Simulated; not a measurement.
# MnGe: how far a computed U hangs on its recipe

Wanted: U for Mn in MnGe without fitting to experiment, with its cost and its spread between recipes.

Method: functionals named at each step; plane waves, collinear spin, no spin–orbit coupling.

This is a report of a sequence of runs, with most program output left out.

## 1. Starting point

Symmetry: P2_13, No. 198, cubic system. Conventional cell: a = 4.725 Å, b = 4.725 Å, c = 4.725 Å, α = 90.00°, β = 90.00°, γ = 90.00°. Nearest to Mn lie 7 Ge at 2.41 to 2.65 Å. Ge has 7 Mn at 2.41 to 2.65 Å nearest. Farther neighbours are not listed.

Structure file:

```cif
data_structure
_symmetry_space_group_name_H-M 'P2_13'
_symmetry_Int_Tables_number 198
_cell_length_a 4.7250
_cell_length_b 4.7250
_cell_length_c 4.7250
_cell_angle_alpha 90.000
_cell_angle_beta 90.000
_cell_angle_gamma 90.000
_cell_volume 105.49
loop_
_atom_site_label
_atom_site_type_symbol
_atom_site_symmetry_multiplicity
_atom_site_Wyckoff_symbol
_atom_site_fract_x
_atom_site_fract_y
_atom_site_fract_z
_atom_site_occupancy
Mn1 Mn 4 a 0.63711 0.13711 0.36289 1
Ge1 Ge 4 a 0.34236 0.84236 0.65764 1
```

The cell comes from a database of computed structures, and need not be the one that the compound takes in experiment.

## 2. The reference order

The response depends on the magnetic state, so a state is chosen first.

2 starts were run under PBE; the lowest per atom is taken, and its run is shown. Energies are taken at zero occupation width. All starts end ferromagnetic.

input.yaml

```yaml
crystal:
  lattice:
    - [4.72500306, 0.0, 0.0]
    - [0.0, 4.72500306, 0.0]
    - [0.0, 0.0, 4.72500306]
  atoms:
    - { symbol: Mn, position: [0.63711182, 0.13711182, 0.36288818], spin: 3.5 }
    - { symbol: Mn, position: [0.13711182, 0.36288818, 0.63711182], spin: 3.5 }
    - { symbol: Mn, position: [0.36288818, 0.63711182, 0.13711182], spin: 3.5 }
    - { symbol: Mn, position: [0.86288818, 0.86288818, 0.86288818], spin: 3.5 }
    - { symbol: Ge, position: [0.34236337, 0.84236337, 0.65763663] }
    - { symbol: Ge, position: [0.84236337, 0.65763663, 0.34236337] }
    - { symbol: Ge, position: [0.65763663, 0.34236337, 0.84236337] }
    - { symbol: Ge, position: [0.15763663, 0.15763663, 0.15763663] }
magnetization:
  spin_polarized: true
kpoints:
  mp_grid: { grid: [7, 7, 7] }
hamiltonian:
  xc: pbe
scf:
  occupations: { method: fermi_dirac, width: 0.09 }
output:
  eigenvalues: true
```

The run is started by

```sh
$ dft run input.yaml --threads 4 --pin off --max-ram 14336MiB --backend cpu --events-out ev --progress --plain --runs-dir out
```

The job ended after 43 s (4 threads of Arm Neoverse V1, shared host; peak memory 1.4 GiB).

```tsv
start	atoms	final state	energy (meV an atom)
parallel ++++	8	ferromagnetic	0.0
compensated ++−−	8	ferromagnetic	0.0
```

Spin moment in the sphere by atom:

```tsv
atom	spin moment in the sphere (μB)
Mn1	2.00
Mn2	2.00
Mn3	2.00
Mn4	2.00
Ge5	-0.09
Ge6	-0.09
Ge7	-0.09
Ge8	-0.09
```

Spin density of the compensated ++−− start:

Spin density in the ac plane at fractional y = 0.137, with atoms of Mn and Ge within 0.2 Å of it.

Ten even steps from '0' (-3.3 e/Å³) to '9' (0.0 e/Å³), each cell a mean:
```
99999999999999
99999999999999
99999999999999
99999999999999
99999999999999
99999999999999
99999999989999
99999998647999
99999997205999
99999998437999
99999999889999
99999999999999
99999999999999
99999999999999
```
Columns run along a (4.7 Å), rows up along c (4.7 Å). Atoms in or near the plane, at fractional coordinates: Mn at (0.64, 0.36), Ge at (0.16, 0.16).

## 3. PBE

A run without U, to see what the plain functional makes of this start.

input.yaml

```yaml
crystal:
  lattice:
    - [4.72500306, 0.0, 0.0]
    - [0.0, 4.72500306, 0.0]
    - [0.0, 0.0, 4.72500306]
  atoms:
    - { symbol: Mn, position: [0.63711182, 0.13711182, 0.36288818], spin: 2.2 }
    - { symbol: Mn, position: [0.13711182, 0.36288818, 0.63711182], spin: 2.2 }
    - { symbol: Mn, position: [0.36288818, 0.63711182, 0.13711182], spin: 2.2 }
    - { symbol: Mn, position: [0.86288818, 0.86288818, 0.86288818], spin: 2.2 }
    - { symbol: Ge, position: [0.34236337, 0.84236337, 0.65763663] }
    - { symbol: Ge, position: [0.84236337, 0.65763663, 0.34236337] }
    - { symbol: Ge, position: [0.65763663, 0.34236337, 0.84236337] }
    - { symbol: Ge, position: [0.15763663, 0.15763663, 0.15763663] }
magnetization:
  spin_polarized: true
kpoints:
  mp_grid: { grid: [7, 7, 7] }
hamiltonian:
  xc: pbe
scf:
  occupations: { method: fermi_dirac, width: 0.1 }
output:
  eigenvalues: true
```

It took 20 s on 4 threads; peak memory 0.62 GiB.

This step gave:

- magnetization: 7.566 μB
- final state: ferromagnetic
- largest moment: 1.982 μB

## 4. PBE, one cell

The cheapest recipe shifts the site in the one cell.

input.yaml, as its differences from that of step 3:

```diff
@@ -17,5 +17,8 @@
 kpoints:
-  mp_grid: { grid: [7, 7, 7] }
+  mp_grid: { grid: [6, 6, 6] }
 hamiltonian:
   xc: pbe
+  hubbard:
+    sites: [{ species: Mn, l: d, u_eff: linear-response }]
+    projectors: ortho-atomic
 scf:
```

The job ended after 86 s (4 threads; peak memory 0.95 GiB).

Site by site:

```tsv
site	electrons	χ₀ (1/eV)	χ (1/eV)	U (eV)
Mn1 and 3 alike	6.098	-1.244	-0.1883	4.50
```

For Mn1 the on-site elements alone give 1/χ₀ − 1/χ = 4.51 eV, the inverses of the full matrices 4.34 eV, and the program reports 4.50 eV, after an interpolation towards a dense mesh that it makes on unshifted meshes and on single cells of several shells. The state, moments and gap printed next belong to the closing SCF at this U.

This step gave:

| Quantity | Value |
| --- | --- |
| magnetization | 13.12 μB |
| final state | ferromagnetic |
| largest moment | 3.474 μB |

U on Mn is 4.50 eV. All images of the site are shifted together here, so the value is not converged.

## 5. PBE, q-mesh 2×2×2

A mesh of wavevectors stands for a supercell in which the shifted site is farther from its images.

input.yaml, as its differences from that of step 4:

```diff
@@ -23,2 +23,3 @@
     projectors: ortho-atomic
+    lr: { qmesh: [2, 2, 2] }
 scf:
```

It took 10 min on 4 threads; peak memory 2.9 GiB; 39 min of CPU time.

Site by site:

```tsv
site	electrons	χ₀ (1/eV)	χ (1/eV)	U (eV)
Mn1 and 3 alike	6.098	-1.455	-0.1875	4.71
```

For Mn1 the on-site elements alone give 1/χ₀ − 1/χ = 4.65 eV, the inverses of the full matrices 4.68 eV, and the program reports 4.71 eV, after an interpolation towards a dense mesh that it makes on unshifted meshes and on single cells of several shells. The state, moments and gap printed next belong to the closing SCF at this U.

Numbers from this step:

```yaml
magnetization: 13.34 μB
final_state: ferromagnetic
largest_moment: 3.521 μB
```

U on Mn is 4.71 eV here against 4.50 eV (+5 %) in the run that differs in the way the response is sampled alone (PBE, one cell), at 7.1 times its CPU time.

## 6. PBE, shifted q-mesh 2×2×2

A mesh of wavevectors stands for a supercell in which the shifted site is farther from its images; shifted off q = 0, it leaves out the wavevector at which all images move together.

input.yaml, as its differences from that of step 5:

```diff
@@ -17,3 +17,3 @@
 kpoints:
-  mp_grid: { grid: [6, 6, 6] }
+  mp_grid: { grid: [8, 8, 8] }
 hamiltonian:
@@ -23,3 +23,3 @@
     projectors: ortho-atomic
-    lr: { qmesh: [2, 2, 2] }
+    lr: { qmesh: [2, 2, 2], qmesh_shift: [0.5, 0.5, 0.5] }
 scf:
```

It took 36 min on 4 threads; peak memory 8.7 GiB; 2.4 h of CPU time.

Bare and screened response, and U:

```tsv
site	electrons	χ₀ (1/eV)	χ (1/eV)	U (eV)
Mn1 and 3 alike	6.098	-1.486	-0.1879	4.73
```

For Mn1 the on-site elements alone give 1/χ₀ − 1/χ = 4.65 eV, the inverses of the full matrices 4.73 eV, and the program reports 4.73 eV. The state, moments and gap printed next belong to the closing SCF at this U.

Numbers from this step:

```
magnetization  : 13.34 μB
final state    : ferromagnetic
largest moment : 3.523 μB
```

U on Mn is 4.73 eV here against 4.71 eV (+0.4 %) in the run that differs in the way the response is sampled and in its k-mesh (PBE, q-mesh 2×2×2), at 3.6 times its CPU time. Only one of the two values carries the program's interpolation, which is part of the difference.

## 7. PBE, one cell, self-consistent

The one-shot value comes from a state without U, which may be far from the corrected one. Cycling feeds each U back until it stands.

input.yaml, as its differences from that of step 6:

```diff
@@ -17,3 +17,3 @@
 kpoints:
-  mp_grid: { grid: [8, 8, 8] }
+  mp_grid: { grid: [6, 6, 6] }
 hamiltonian:
@@ -21,5 +21,5 @@
   hubbard:
-    sites: [{ species: Mn, l: d, u_eff: linear-response }]
+    sites: [{ species: Mn, l: d, u_eff: self-consistent }]
     projectors: ortho-atomic
-    lr: { qmesh: [2, 2, 2], qmesh_shift: [0.5, 0.5, 0.5] }
+    lr: { max_cycles: 12 }
 scf:
```

It took 11 min on 4 threads; peak memory 0.96 GiB; 44 min of CPU time.

U by cycle:

```tsv
cycle	U put in (eV)	largest change (eV)
1	0	4.5
2	4.50	0.76
3	3.74	0.22
4	3.96	0.087
5	3.87	0.036
6	3.91	0.014
7	3.89	0.0058
```

Site by site:

```tsv
site	electrons	χ₀ (1/eV)	χ (1/eV)	U (eV)
Mn1 and 3 alike	5.869	-0.5467	-0.1725	3.90
```

For Mn1 the on-site elements alone give 1/χ₀ − 1/χ = 3.97 eV, the inverses of the full matrices 3.77 eV, and the program reports 3.90 eV, after an interpolation towards a dense mesh that it makes on unshifted meshes and on single cells of several shells. The state, moments and gap printed next belong to the closing SCF at this U.

Numbers from this step:

```yaml
magnetization: 12.39 μB
final_state: ferromagnetic
largest_moment: 3.31 μB
```

U on Mn is 3.90 eV here against 4.50 eV (-13 %) in the run that differs in self-consistency alone (PBE, one cell), at 7.8 times its CPU time. Both come from one cell, whose images are shifted too.

## 8. PBE, q-mesh 2×2×2, atomic projectors

The orbitals on which electrons are counted define U, so another set of projectors gives another number.

input.yaml, as its differences from that of step 7:

```diff
@@ -21,5 +21,5 @@
   hubbard:
-    sites: [{ species: Mn, l: d, u_eff: self-consistent }]
-    projectors: ortho-atomic
-    lr: { max_cycles: 12 }
+    sites: [{ species: Mn, l: d, u_eff: linear-response }]
+    projectors: atomic
+    lr: { qmesh: [2, 2, 2] }
 scf:
```

The job ended after 17 min (4 threads; peak memory 4 GiB).

Bare and screened response, and U:

```tsv
site	electrons	χ₀ (1/eV)	χ (1/eV)	U (eV)
Mn1 and 3 alike	6.627	-1.349	-0.2430	3.43
```

For Mn1 the on-site elements alone give 1/χ₀ − 1/χ = 3.37 eV, the inverses of the full matrices 3.40 eV, and the program reports 3.43 eV, after an interpolation towards a dense mesh that it makes on unshifted meshes and on single cells of several shells. The state, moments and gap printed next belong to the closing SCF at this U.

Read from the output:

```yaml
magnetization: 10.80 μB
final_state: ferromagnetic
largest_moment: 2.929 μB
```

U on Mn is 3.43 eV here against 4.71 eV (-27 %) in the run that differs in the projectors alone (PBE, q-mesh 2×2×2), at 1.7 times its CPU time.

## 9. PBE, q-mesh 2×2×2, D4 dispersion, anderson mixing with step 0.2

A mesh of wavevectors stands for a supercell in which the shifted site is farther from its images. Changed on purpose: D4 dispersion, anderson mixing with step 0.2.

input.yaml, as its differences from that of step 8:

```diff
@@ -22,6 +22,8 @@
     sites: [{ species: Mn, l: d, u_eff: linear-response }]
-    projectors: atomic
+    projectors: ortho-atomic
     lr: { qmesh: [2, 2, 2] }
+  dispersion: d4
 scf:
   occupations: { method: fermi_dirac, width: 0.1 }
+  mixing: { algorithm: anderson, beta: 0.2 }
 output:
```

The job ended after 10 min (4 threads; peak memory 2.9 GiB).

The response of each shell:

```tsv
site	electrons	χ₀ (1/eV)	χ (1/eV)	U (eV)
Mn1 and 3 alike	6.098	-1.455	-0.1875	4.71
```

For Mn1 the on-site elements alone give 1/χ₀ − 1/χ = 4.65 eV, the inverses of the full matrices 4.68 eV, and the program reports 4.71 eV, after an interpolation towards a dense mesh that it makes on unshifted meshes and on single cells of several shells. The state, moments and gap printed next belong to the closing SCF at this U.

This step gave:

* magnetization: 13.34 μB
* final state: ferromagnetic
* largest moment: 3.521 μB

U on Mn is 4.71 eV here against 4.71 eV (+0.0 %) in the run that differs in the settings alone (PBE, q-mesh 2×2×2), at 1.0 times its CPU time.

## 10. PBE, q-mesh 2×2×2, self-consistent

input.yaml, as its differences from that of step 9:

```diff
@@ -21,9 +21,7 @@
   hubbard:
-    sites: [{ species: Mn, l: d, u_eff: linear-response }]
+    sites: [{ species: Mn, l: d, u_eff: self-consistent }]
     projectors: ortho-atomic
-    lr: { qmesh: [2, 2, 2] }
-  dispersion: d4
+    lr: { qmesh: [2, 2, 2], max_cycles: 10 }
 scf:
   occupations: { method: fermi_dirac, width: 0.1 }
-  mixing: { algorithm: anderson, beta: 0.2 }
 output:
```

Run time: 29 min. Hardware: 4 threads; peak memory 3.2 GiB.

The run was stopped unfinished when the time set aside for it ran out, so what it printed is not taken as a result.

## 11. All values together

```tsv
run	k-mesh	state of the response	U(Mn) (eV)	largest moment at that U (μB)	CPU time
PBE	7×7×7	-	0	1.98	76 s
PBE, one cell	6×6×6	chosen order	4.50	3.47	5.6 min
PBE, q-mesh 2×2×2	6×6×6	chosen order	4.71	3.52	39 min
PBE, shifted q-mesh 2×2×2	8×8×8	chosen order	4.73	3.52	2.4 h
PBE, one cell, self-consistent	6×6×6	chosen order	3.90	3.31	44 min
PBE, q-mesh 2×2×2, atomic projectors	6×6×6	chosen order	3.43	2.93	68 min
PBE, q-mesh 2×2×2, D4 dispersion, anderson mixing with step 0.2	6×6×6	chosen order	4.71	3.52	40 min
```

## 12. Results

```
U(Mn), one-shot value on the finest mesh : 4.73 eV
U(Mn), self-consistent (one cell)        : 3.90 eV
range of U(Mn) over these recipes        : 3.43 to 4.73 eV
```

**Reading.** Linear response puts U for Mn in MnGe at 4.7 eV (PBE, shifted q-mesh 2×2×2), and the recipes tried spread from 3.4 to 4.7 eV. The cheapest one-shot value (PBE, one cell) is 4.50 eV and that on the finest mesh (PBE, shifted q-mesh 2×2×2) 4.73 eV, -5 % apart, at 26 times the CPU time. Iterating U to self-consistency took 7 cycles and ends at 3.90 eV, against 4.50 eV in one shot on the same sampling. The magnetic states on which the responses were measured: chosen order; 2 starts finished among the 2 run to choose the order.

1 further run of the session is left out of this account and of its counts and ranges: runs hit by known faults of a program or its files, repeats, responses too ill-conditioned to give a U, cells squeezed past sense, harmless faults, or fits whose shells could not be counted again from the structure.

[Logs and program files are shortened in this print: banners, set-up blocks, solver, clock and traceback lines can be left out without a mark of their own.]

[Logs are printed without paths, hosts, clocks, repeated set-up lines and the standing remarks that a program may print on its own settings, such as how far it seeks lower states.]

[Hosts, paths, dates, database ids (printed as entryN), source tags and the programs' standing remarks are cut or masked in the printed files.]

[Where a cell is said to come from a database of computed structures, the database is the Materials Project.]
